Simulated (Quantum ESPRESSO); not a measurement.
# GdS: a ladder in the Hubbard U, part 3 of 3

Aim: see how far moments and order energies of GdS move with the Hubbard U, and what each rung costs.

Quantum ESPRESSO 7.5; PBE; plane waves with SSSP 1.3 efficiency PBE potentials, no spin-orbit coupling (settings of the first rung).

So far, largest spin moment in the atom's sphere (μB): step 2 (rung 1, start ferro +) 6.81; step 9 (rung 4, start antiferro q=(0,0,1/2) +-) 7.06; step 10 (rung 5, start ferro +) 7.01; step 11 (rung 5, start antiferro q=(0,0,1/2) +-) 7.08; step 12 (rung 6, start ferro +) 7.02.

**13. Rung 6, start antiferro q=(0,0,1/2) +-**

Level of this step: PBE with U = 7.5 eV on Gd f (atomic projectors); plane waves with SSSP 1.3 efficiency PBE potentials, no spin-orbit coupling (Quantum ESPRESSO).

pw.in reads:

```
&CONTROL
  calculation = 'scf'
  prefix = 'pwscf'
  outdir = './tmp'
  pseudo_dir = './pseudo'
  disk_io = 'nowf'
/
&SYSTEM
  ibrav = 0
  celldm(1) = 8
  nat = 4
  ntyp = 3
  ecutwfc = 50
  ecutrho = 400
  nbnd = 33
  occupations = 'smearing'
  smearing = 'fd'
  degauss = 0.00367493
  nspin = 2
  starting_magnetization(1) = 0.3889
  starting_magnetization(2) = -0.3889
  starting_magnetization(3) = 0
/
&ELECTRONS
  conv_thr = 8d-09
  electron_maxstep = 150
  mixing_beta = 0.3
/
ATOMIC_SPECIES
Gd1   157.2500 Gd.paw.z_18.atompaw.wentzcovitch.v1.2.upf
Gd2   157.2500 Gd.paw.z_18.atompaw.wentzcovitch.v1.2.upf
S      32.0600 s_pbe_v1.4.uspp.F.UPF
CELL_PARAMETERS alat
   0.0000000000000    0.6603644154313    0.6603644154313
   0.6603644154313    0.0000000000000    0.6603644154313
   1.3207288308625    1.3207288308625    0.0000000000000
ATOMIC_POSITIONS crystal
Gd1     0.0000000000    0.0000000000    0.0000000000
Gd2     0.0000000000    0.0000000000    0.5000000000
S       0.5000000000    0.5000000000    0.2500000000
S       0.5000000000    0.5000000000    0.7500000000
K_POINTS automatic
6 6 3 0 0 0
HUBBARD {atomic}
U Gd1-4f 7.5000
U Gd2-4f 7.5000
```

Started as:

```sh
OMP_NUM_THREADS=1 mpirun -n 2 pw.x -nk 2 -in pw.in > pw.out
```

What it wrote:

```text
     [... lines left out ...]
Program PWSCF v.7.5 starts
     [... lines left out ...]
     number of atoms/cell      =            4
     [... lines left out ...]
     number of electrons       =        48.00
     number of Kohn-Sham states=           33
     kinetic-energy cutoff     =      50.0000  Ry
     charge density cutoff     =     400.0000  Ry
     scf convergence threshold =      8.0E-09
     [... lines left out ...]
     12 Sym. Ops., with inversion, found
     [... lines left out ...]
     number of k points=    16  Fermi-Dirac smearing, width (Ry)=  0.0037
     [... lines left out ...]
     iteration # 13     ecut=    50.00 Ry     beta= 0.30
     [... lines left out ...]
     Magnetic moment per site  (integrated on atomic sphere of radius R)
     atom   1 (R=0.272)  charge= 15.1848  magn=  7.0870
     atom   2 (R=0.272)  charge= 15.1848  magn= -7.0870
     atom   3 (R=0.272)  charge=  5.2312  magn= -0.0000
     atom   4 (R=0.272)  charge=  5.2312  magn= -0.0000
     [... lines left out ...]
     Tr[ns(  1)] (up, down, total) =   7.01010  0.03489  7.04500
     [... lines left out ...]
     Tr[ns(  2)] (up, down, total) =   0.03490  7.01010  7.04500
     [... lines left out ...]
     the Fermi energy is    13.9766 ev
!    total energy              =   -1416.76266919 Ry
     estimated scf accuracy    <          7.8E-10 Ry
     smearing contrib. (-TS)   =      -0.00042497 Ry
     [... lines left out ...]
     total magnetization       =    -0.00 Bohr mag/cell
     absolute magnetization    =    14.70 Bohr mag/cell
     convergence has been achieved in  13 iterations
```

Wall time 2.1 min (2 MPI ranks of Arm Neoverse V2, shared host); peak memory 1 GiB; 4.1 min of CPU time.

Numbers from this step:

| Quantity | Value |
| --- | --- |
| magnetization | 0 μB |
| final state | antiferromagnetic |
| largest moment | 7.087 μB |

**14. A faulty input**

One input was spoiled on purpose, to see how the program answers.

pw.in reads:

```
&CONTROL
  calculation = 'scf'
  prefix = 'pwscf'
  outdir = './tmp'
  pseudo_dir = './pseudo'
  disk_io = 'nowf'
/
&SYSTEM
  ibrav = 0
  nat = 2
  ntyp = 2
  ecutwfc = 50
  ecutrho = 400
  nbnd = 22
  occupations = 'smearing'
  smearing = 'fd'
  degauss = 0.00367493
  nspin = 2
  starting_magnetization(1) = 0.3889
  starting_magnetization(2) = 0
/
&ELECTRONS
  conv_thr = 4d-09
  electron_maxstep = 75
  mixing_beta = 0.3
/
ATOMIC_SPECIES
Gd    157.2500 Gd.paw.z_18.atompaw.wentzcovitch.v1.2.upf
S      32.0600 s_pbe_v1.4.uspp.F.UPF
CELL_PARAMETERS bohr
   0.0000000000    2.7955983963    2.7955983963
   2.7955983963    0.0000000000    2.7955983963
   2.7955983963    2.7955983963    0.0000000000
ATOMIC_POSITIONS crystal
Gd      0.0000000000    0.0000000000    0.0000000000
S       0.5000000000    0.5000000000    0.5000000000
K_POINTS automatic
6 6 6 0 0 0
HUBBARD {atomic}
U Gd-4f 6.0000
```

What it wrote:

```text
     [... lines left out ...]
Program PWSCF v.7.5 starts
     [... lines left out ...]
     number of atoms/cell      =            2
     [... lines left out ...]
     number of electrons       =        24.00
     number of Kohn-Sham states=           22
     kinetic-energy cutoff     =      50.0000  Ry
     charge density cutoff     =     400.0000  Ry
     scf convergence threshold =      4.0E-09
     [... lines left out ...]
     48 Sym. Ops., with inversion, found
     [... lines left out ...]
     number of k points=    16  Fermi-Dirac smearing, width (Ry)=  0.0037
     [... lines left out ...]
     iteration # 75     ecut=    50.00 Ry     beta= 0.30
     [... lines left out ...]
     estimated scf accuracy    <       0.00012925 Ry
     total magnetization       =     0.53 Bohr mag/cell
     absolute magnetization    =     0.60 Bohr mag/cell
     [... lines left out ...]
     convergence NOT achieved after  75 iterations: stopping
[key lines of the parts left out:]
total energy              =    -698.17536980 Ry
```

Wall time 90 s (2 MPI ranks); peak memory 0.24 GiB.

Residual by cycle:

cycle, log10 residual and a bar from the least value:
```
        1        0.6 ##############################
        8       -0.2 #######################
       14        0.3 ###########################
       21       -1.1 ################
       28       -1.2 ###############
       35       -1.2 ###############
       41       -1.2 ###############
       48       -2.5 ####
       55       -2.9 
       62       -2.7 ##
       68       -2.8 #
       75       -2.8 ##
```

The run stopped without converging, so none of its numbers is a property of the system.

After 75 cycles the residual stands at 0.0018, against 0.068 at cycle 38 and a least value of 6.0e-4. The cap of 75 cycles in the input ended the loop.

The fault put into the input: cell vectors in angstrom declared as bohr.

**15. The rungs together**

Ladder, by row:

```csv
rung,U,state from the first start,state from the second start,second less first (meV a seeded atom),"moment, first (μB)","moment, second (μB)",CPU time (s)
1,none,ferromagnetic,antiferromagnetic,-37.38,6.812,6.854,496.8
2,Gd f U 1.5 Dudarev atomic,ferromagnetic,antiferromagnetic,-34.34,6.9,6.958,479.1
3,Gd f U 3.0 Dudarev atomic,ferromagnetic,antiferromagnetic,-32.89,6.969,7.024,366.7
4,Gd f U 4.5 Dudarev atomic,ferromagnetic,antiferromagnetic,-30.75,6.999,7.059,318.6
5,Gd f U 6.0 Dudarev atomic,ferromagnetic,antiferromagnetic,-29.84,7.012,7.077,293.4
6,Gd f U 7.5 Dudarev atomic,ferromagnetic,antiferromagnetic,-29.46,7.019,7.087,314.6
```

**16. Results**

| Quantity | Value |
| --- | --- |
| range of the largest moment, first start | 6.81 to 7.02 μB; second start 6.85 to 7.09 μB |
| range of CPU time | 4.9 min to 8.3 min |
| range of the energy difference | -37.4 to -29.5 meV a seeded atom |

In words: In the first start the moment grows with U. The size of the difference goes from 37.4 to 29.5 meV as U grows. The 4f shell is half filled, so the spin-only picture is fair.

[Logs and program files are shortened in this print: banners, set-up blocks, solver, clock and traceback lines can be left out without a mark of their own.]

[Logs are printed without paths, hosts, clocks, repeated set-up lines and the standing remarks that a program may print on its own settings, such as how far it seeks lower states.]

[Hosts, paths, dates, database ids (printed as entryN), source tags and the programs' standing remarks are cut or masked in the printed files.]

[Where a cell is said to come from a database of computed structures, the database is the Materials Project.]
